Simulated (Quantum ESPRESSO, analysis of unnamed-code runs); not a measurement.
### Si3N4 (P6_3/m):O_N (−1), modes by finite differences (Quantum ESPRESSO)

The cell holds 126 atoms: 54 Si, 71 N and 1 O. Cell: a = 13.212 Å, b = 13.212 Å, c = 8.735 Å, α = 90.0°, β = 90.0°, γ = 120.0°. It derives from Si3N4. Nearest the centre at fractional (0.576, 0.453, 0.583): O83 at 0.51 Å, Si101 at 1.52 Å, Si56 at 1.56 Å, Si59 at 2.04 Å, N74 at 2.62 Å, N123 at 2.68 Å, N108 at 2.72 Å, N62 at 2.73 Å. The cell carries charge −1.

| Quantity | Value |
| --- | --- |
| method | Quantum ESPRESSO plane-wave DFT, PBEsol, GBRV 1.5 PBEsol potentials; relaxation of all atoms of a defect supercell at fixed charge in a uniform background (and 2 further levels or steps) |
| program | Quantum ESPRESSO 7.5 and analysis of the unnamed code runs 0.2.0 |
| settings of one run | cutoff 612.256 eV, 297 bands, valence N: 5.0, Si: 4.0, O: 6.0 e, potential kinds N: us, Si: us, O: us |
| cost | 25 runs, 2.5 h in all on 4 MPI ranks of Arm Neoverse V1, shared host (the runs of this entry) |
| notes | The cell carries charge −1 in a uniform background. Limits: harmonic modes at zero temperature, one cell at the zone centre, and PBEsol’s own bond lengths, which move frequencies by a few per cent; hydrogen in a bridge or a short hydrogen bond is strongly anharmonic, and modes on the outer displaced atoms depend on the cut. |
| atoms displaced | 4 |
| highest modes | 972, 649, 623, 597 cm⁻¹ |
| highest mode lies on | O83, share 0.69 |

The highest mode lies at 972 cm⁻¹, with a share of 0.69 on O83. In the relaxed cell the nearest neighbours of O83 are Si59 at 1.60 Å, Si101 at 1.87 Å and Si56 at 1.88 Å.

[Hosts, paths, dates, database ids (printed as entryN), source tags and the programs' standing remarks are cut or masked in the printed files.]
